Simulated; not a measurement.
## V_N (+1) in a 126-atom cell of Si3N4 (P6_3/m)

One charge state (+1) of a vacancy in Si3N4 (P6_3/m), run in a cell of 126 host atoms with 1 N taken out.

Method: plane-wave PAW DFT, PBEsol and HSE06; relaxation and single points of a defect supercell at fixed charge in a uniform background.

Most raw output is cut from this account.

**1. Set-up**

The cell holds 125 atoms: 54 Si and 71 N. Its edges and angles: a = 13.206 Å, b = 13.206 Å, c = 8.731 Å, α = 90.0°, β = 90.0°, γ = 120.0°. It derives from Si3N4 (space group P6_3/m). Nearest the centre at fractional (0.576, 0.453, 0.583): Si59 at 1.74 Å, Si100 at 1.74 Å, Si56 at 1.74 Å, N62 at 2.78 Å, N81 at 2.82 Å, N122 at 2.82 Å, N74 at 2.82 Å, N115 at 2.82 Å. The cell carries charge +1.

Known beforehand: the electronic dielectric constant, (4.29, 4.29, 4.37), and the static one, (8.29, 8.29, 8.25), computed on the host (DFPT, PBEsol).

The cell's shortest repeat is 8.7 Å.

**2. Geometry, PBEsol**

Each atom starts 0.04 Å or so off its site in a random direction: a symmetric start keeps its symmetry, and would miss off-centre moves and Jahn–Teller distortions. Forces are taken at one point at (¼, ¼, ¼). The cell holds 1 electron fewer than the neutral one, with a uniform background that keeps it neutral on the whole.

qp1.relax/input.yaml

```yaml
crystal:
  lattice:
    - [11.43668372, 6.60297242, 0.0]
    - [-11.43668372, 6.60297242, 0.0]
    - [0.0, 0.0, 2.91025635]
  atoms:
    - { symbol: Si, position: [0.019501, 0.806555, 0.75] }
    - { symbol: Si, position: [0.352834, 0.473222, 0.75] }
    - { symbol: Si, position: [0.686167, 0.139889, 0.75] }
    - { symbol: Si, position: [0.212945, 0.019501, 0.25] }
    - { symbol: Si, position: [0.546278, 0.686167, 0.25] }
    - { symbol: Si, position: [0.879612, 0.352834, 0.25] }
    - { symbol: Si, position: [0.139889, 0.453722, 0.25] }
    - { symbol: Si, position: [0.473222, 0.120388, 0.25] }
    - { symbol: Si, position: [0.806555, 0.787055, 0.25] }
    - { symbol: Si, position: [0.193445, 0.212945, 0.75] }
    - { symbol: Si, position: [0.526778, 0.879612, 0.75] }
    - { symbol: Si, position: [0.860111, 0.546278, 0.75] }
    - { symbol: Si, position: [0.120388, 0.647166, 0.75] }
    - { symbol: Si, position: [0.453722, 0.313833, 0.75] }
    - { symbol: Si, position: [0.787055, 0.980499, 0.75] }
    - { symbol: Si, position: [0.313833, 0.860111, 0.25] }
    - { symbol: Si, position: [0.647166, 0.526778, 0.25] }
    - { symbol: Si, position: [0.980499, 0.193445, 0.25] }
    - { symbol: "N", position: [0.0, 0.666667, 0.75] }
    - { symbol: "N", position: [0.333333, 0.333333, 0.75] }
    - { symbol: "N", position: [0.666667, 0.0, 0.75] }
    - { symbol: "N", position: [0.0, 0.333333, 0.25] }
    - { symbol: "N", position: [0.333333, 0.0, 0.25] }
    - { symbol: "N", position: [0.666667, 0.666667, 0.25] }
    - { symbol: "N", position: [0.213458, 0.456533, 0.75] }
    - { symbol: "N", position: [0.546792, 0.123199, 0.75] }
    - { symbol: "N", position: [0.880125, 0.789866, 0.75] }
    - { symbol: "N", position: [0.090259, 0.880125, 0.25] }
    - { symbol: "N", position: [0.423592, 0.546792, 0.25] }
    - { symbol: "N", position: [0.756926, 0.213458, 0.25] }
    - { symbol: "N", position: [0.123199, 0.576408, 0.25] }
    - { symbol: "N", position: [0.456533, 0.243074, 0.25] }
    - { symbol: "N", position: [0.789866, 0.909741, 0.25] }
    - { symbol: "N", position: [0.210134, 0.090259, 0.75] }
    - { symbol: "N", position: [0.543467, 0.756926, 0.75] }
    - { symbol: "N", position: [0.876801, 0.423592, 0.75] }
    - { symbol: "N", position: [0.119875, 0.210134, 0.25] }
    - { symbol: "N", position: [0.453208, 0.876801, 0.25] }
    - { symbol: "N", position: [0.786542, 0.543467, 0.25] }
    - { symbol: "N", position: [0.243074, 0.786542, 0.75] }
    - { symbol: "N", position: [0.576408, 0.453208, 0.75] }
    - { symbol: "N", position: [0.909741, 0.119875, 0.75] }
  supercell: [1, 1, 3]
  defects: [{ vacancy: 82 }]
total_charge: 1
basis:
  ecutwfc: 420
  xc_grid: 2
hamiltonian:
  xc: pbesol
  pseudopotentials: { kind: paw, paw: { folder: soft_1 }, xc_functional: pbe }
kpoints:
  mp_grid: { grid: [1, 1, 1], shift: [0.25, 0.25, 0.25] }
scf:
  occupations: { method: fixed }
  max_iter: 100
output:
  forces: true
  charged_corrections:
    epsilon: [4.29, 4.29, 4.37]
    static_epsilon: [8.29, 8.29, 8.25]
    defect_position: [0.576408, 0.453209, 0.583333]
relax:
  f_tol: 0.02
  max_steps: 60
  random_displacement: { amplitude: 0.04, seed: 7372 }
checkpoint:
  write: "../qp1.relax.run"
  compress: false
  write_wavefunctions: true
  write_every: 100000
```

Command:

```
$ dft run input.yaml --threads 32 --pin off --max-ram 84787MiB --backend cuda --events-out ev --progress --plain --runs-dir out --max-vram 78GiB
```

It took 5.7 s on 1 × NVIDIA GB200 with 32 threads of Arm Neoverse V2, shared host; peak memory 1.6 GiB; 21 s of CPU time.

The steps of the relaxation:

```csv
step,energy less that of the first step (eV),largest force component (eV/Å)
1,0.0000,2.4891
2,-2.3021,1.7086
3,-3.5578,0.1281
4,-3.5616,0.0599
5,-3.5623,0.0498
6,-3.5627,0.0138
7,-3.5627,0.0138
```

The atoms that moved most (Å, from the sites as typed, ahead of the random displacement):

```csv
atom,dx,dy,dz,length
Si56,0.004,-0.081,0.000,0.081
N115,0.020,0.049,-0.008,0.054
N74,0.019,0.049,0.008,0.053
N81,0.007,-0.045,0.020,0.050
N122,0.007,-0.045,-0.020,0.049
N76,0.010,0.035,0.000,0.036
N62,-0.007,0.029,0.000,0.030
Si44,-0.028,0.011,0.000,0.030
```

The largest force component ends at 0.0138 eV/Å, within the tolerance of 0.02 eV/Å. The energy fell by 3.56 eV, counted from the randomly displaced start.

Neighbours of the ideal centre at the end:

```csv
atom,distance (Å)
Si100,1.726
Si59,1.728
Si56,1.823
N62,2.759
N122,2.777
N81,2.778
N115,2.782
N74,2.783
N107,2.832
N66,2.833
```

**3. Single point**

The energy is taken again at the zone centre alone, on the same structure.

The sampling is now the zone centre alone.

qp1.gamma/input.yaml

```yaml
crystal:
  checkpoint: "../qp1.relax.run"
  host: checkpoint
total_charge: 1
basis:
  ecutwfc: 420
  xc_grid: 2
hamiltonian:
  xc: pbesol
  pseudopotentials: { kind: paw, paw: { folder: soft_1 }, xc_functional: pbe }
kpoints:
  mp_grid: { grid: [1, 1, 1] }
scf:
  occupations: { method: fixed }
  max_iter: 100
output:
  forces: true
  charged_corrections:
    epsilon: [4.29, 4.29, 4.37]
    static_epsilon: [8.29, 8.29, 8.25]
    defect_position: [0.576408, 0.453209, 0.583333]
  eigenvalues: true
checkpoint:
  read: "../qp1.relax.run"
  write: "../qp1.gamma.run"
  compress: false
  write_wavefunctions: false
  write_every: 100000
```

Run time: 2.3 s. Hardware: 1 × NVIDIA GB200 with 32 threads; peak memory 1.3 GiB.

Under PBEsol at the zone centre alone the largest force component on this structure is 0.16 eV/Å, so it isn't at rest in these settings. Filled and empty levels lie 2.54 eV apart.

**4. Levels and charges at this geometry**

This run also reports how far each state near the gap is spread.

The sampling is now one point at (¼, ¼, ¼).

qp1.quarter/input.yaml, as its differences from qp1.gamma/input.yaml of step 3:

```diff
@@ -11,3 +11,3 @@
 kpoints:
-  mp_grid: { grid: [1, 1, 1] }
+  mp_grid: { grid: [1, 1, 1], shift: [0.25, 0.25, 0.25] }
 scf:
@@ -22,5 +22,6 @@
   eigenvalues: true
+  eigenstates: { localisation: true }
 checkpoint:
   read: "../qp1.relax.run"
-  write: "../qp1.gamma.run"
+  write: "../qp1.quarter.run"
   compress: false
```

It took 1.8 s on 1 × NVIDIA GB200 with 32 threads; peak memory 1.5 GiB.

States next to the filling edge at the first k-point, on the run's own zero (eigenstates.tsv). The participation number counts the atoms that a state is spread over, of 125; bands count from 0.

```csv
spin,band,energy (eV),occupation,participation,largest share on,share
both,279,7.551,2.00,21.1,N19,0.09
both,280,7.595,2.00,60.3,N64,0.04
both,281,7.634,2.00,37.4,N103,0.05
both,282,7.751,2.00,29.5,N105,0.06
both,283,7.771,2.00,66.5,N104,0.04
both,284,7.841,2.00,40.3,N63,0.06
both,285,10.361,0.00,6.8,Si100,0.26
both,286,10.482,0.00,7.2,Si56,0.31
both,287,12.275,0.00,24.6,Si56,0.11
both,288,12.640,0.00,106.3,Si46,0.02
both,289,12.688,0.00,109.3,Si52,0.02
```

Under PBEsol at one point at (¼, ¼, ¼), the highest filled state is spread over 40 of 125 atoms, and the lowest empty one, 2.52 eV above it, is spread over 7 of 125 atoms.

**5. Single point on the relaxed structure**

Defect states can disperse in a cell of this size, so the energy is taken again at a 2×2×2 shifted mesh, on the relaxed structure.

The sampling is now a 2×2×2 shifted mesh.

qp1.mesh/input.yaml, as its differences from qp1.quarter/input.yaml of step 4:

```diff
@@ -11,3 +11,3 @@
 kpoints:
-  mp_grid: { grid: [1, 1, 1], shift: [0.25, 0.25, 0.25] }
+  mp_grid: { grid: [2, 2, 2], shift: [0.5, 0.5, 0.5] }
 scf:
@@ -22,6 +22,5 @@
   eigenvalues: true
-  eigenstates: { localisation: true }
 checkpoint:
   read: "../qp1.relax.run"
-  write: "../qp1.quarter.run"
+  write: "../qp1.mesh.run"
   compress: false
```

Wall time 2.4 s (1 × NVIDIA GB200 with 32 threads); peak memory 1.4 GiB.

Under PBEsol at a 2×2×2 shifted mesh the largest force component on this structure is 0.01 eV/Å. Filled and empty levels lie 2.42 eV apart.

**6. Levels and charges at this geometry, HSE06**

Exact exchange opens the gap and lessens the self-interaction that spreads bound carriers; this run is a single point, since a relaxation would cost many times more. This run also reports how far each state near the gap is spread.

The sampling is now the zone centre alone.

qp1.hyb/input.yaml

```yaml
crystal:
  checkpoint: "../qp1.relax.run"
  host: checkpoint
total_charge: 1
basis:
  ecutwfc: 420
  xc_grid: 2
hamiltonian:
  xc: hse06
  pseudopotentials: { kind: paw, paw: { folder: soft_1 } }
kpoints:
  mp_grid: { grid: [1, 1, 1] }
scf:
  occupations: { method: fixed }
  max_iter: 100
output:
  forces: true
  charged_corrections:
    epsilon: [4.29, 4.29, 4.37]
    static_epsilon: [8.29, 8.29, 8.25]
    defect_position: [0.576408, 0.453209, 0.583333]
  eigenvalues: true
  eigenstates: { localisation: true }
checkpoint:
  read: "../qp1.relax.run"
  write: "../qp1.hyb.run"
  compress: false
  write_wavefunctions: false
  write_every: 100000
```

Wall time 10 s (1 × NVIDIA GB200 with 32 threads); peak memory 1.8 GiB; 29 s of CPU time.

Under HSE06 at the zone centre alone the largest force component on this structure is 0.39 eV/Å, so it isn't at rest in these settings.

Under HSE06 at the zone centre alone, the highest filled state is spread over 14 of 125 atoms, and the lowest empty one, 3.85 eV above it, is spread over 7 of 125 atoms.

**7. Single point**

Exact exchange opens the gap and lessens the self-interaction that spreads bound carriers; this run is a single point, since a relaxation would cost many times more.

The sampling is now one point at (¼, ¼, ¼).

qp1.hybq/input.yaml, as its differences from qp1.hyb/input.yaml of step 6:

```diff
@@ -11,3 +11,3 @@
 kpoints:
-  mp_grid: { grid: [1, 1, 1] }
+  mp_grid: { grid: [1, 1, 1], shift: [0.25, 0.25, 0.25] }
 scf:
@@ -22,6 +22,5 @@
   eigenvalues: true
-  eigenstates: { localisation: true }
 checkpoint:
   read: "../qp1.relax.run"
-  write: "../qp1.hyb.run"
+  write: "../qp1.hybq.run"
   compress: false
```

Run time: 14 s. Hardware: 1 × NVIDIA GB200 with 32 threads; peak memory 3.2 GiB.

Under HSE06 at one point at (¼, ¼, ¼) the largest force component on this structure is 0.32 eV/Å, so it isn't at rest in these settings. Filled and empty levels lie 3.78 eV apart, against 2.52 eV under PBEsol at the same k-points.

From the caveats of place-levels on the HSE06 run of this state at one point at (¼, ¼, ¼), each cut to its opening words:

- charge +1: its energy less the host's errs by more the larger the cell: their exchange is not summed between the same points
- charge +1: how wide its charge is, is not read beside other atoms or cores, and a band state would take no correction

**8. What came out**

```json
{
  "charge": "+1",
  "total moment": "none, the run has no spin polarisation",
  "energy gained in the first finished relaxation of this state as set up": "3.56 eV, from the randomly displaced start",
  "largest displacement from the ideal sites (PBEsol)": "0.08 Å",
  "atoms nearest to the centre (PBEsol)": "Si 1.73, Si 1.73, Si 1.82, N 2.76, N 2.78, N 2.78, N 2.78, N 2.78, N 2.83, N 2.83 Å",
  "correction by place-levels, image charge and alignment (HSE06)": "0.14 eV",
  "highest filled state at the first k-point (PBEsol, one point at (¼, ¼, ¼))": "spread over 40 of 125 atoms",
  "lowest empty state at the first k-point (PBEsol, one point at (¼, ¼, ¼))": "2.52 eV above it, spread over 7 of 125 atoms",
  "highest filled state at the first k-point (HSE06, zone centre alone)": "spread over 14 of 125 atoms",
  "lowest empty state at the first k-point (HSE06, zone centre alone)": "3.85 eV above it, spread over 7 of 125 atoms"
}
```

At charge +1 the cell relaxes by 3.56 eV from its start (a figure that depends in part on that start) in its first finished relaxation; after the last one (PBEsol) atoms stand up to 0.08 Å from the ideal sites; at the first k-point (PBEsol, one point at (¼, ¼, ¼)) the highest filled state is spread over 40 of 125 atoms and the lowest empty one lies 2.52 eV above it. place-levels (HSE06) holds charge +1 at 0 μB, and puts (+1/0) at 2.49 eV above the valence top, with a gap of 5.78 eV. The energy fell by 3.563 eV from the randomly displaced start; against the sites as typed, Si56 ends farthest off, by 0.08 Å. Under PBEsol at the zone centre alone the largest force component on this structure is 0.16 eV/Å, so it isn't at rest in these settings. Under HSE06 at the zone centre alone the largest force component on this structure is 0.39 eV/Å, so it isn't at rest in these settings. What this leaves open (PBEsol results): one k-point off the zone centre stands for the whole zone; the images are only 8.7 Å apart; PBEsol makes the gap too small and tends to spread out bound carriers.

[Logs are printed without paths, hosts, clocks, repeated set-up lines and the standing remarks that a program may print on its own settings, such as how far it seeks lower states.]

[Hosts, paths, dates, database ids (printed as entryN), source tags and the programs' standing remarks are cut or masked in the printed files.]

[A defect's name tells the site on which it was built; relaxed atoms can leave that site.]

[For some hosts the program warned that the k-mesh of the response run may be too coarse for force constants and the static dielectric constant; such warnings are not shown here.]
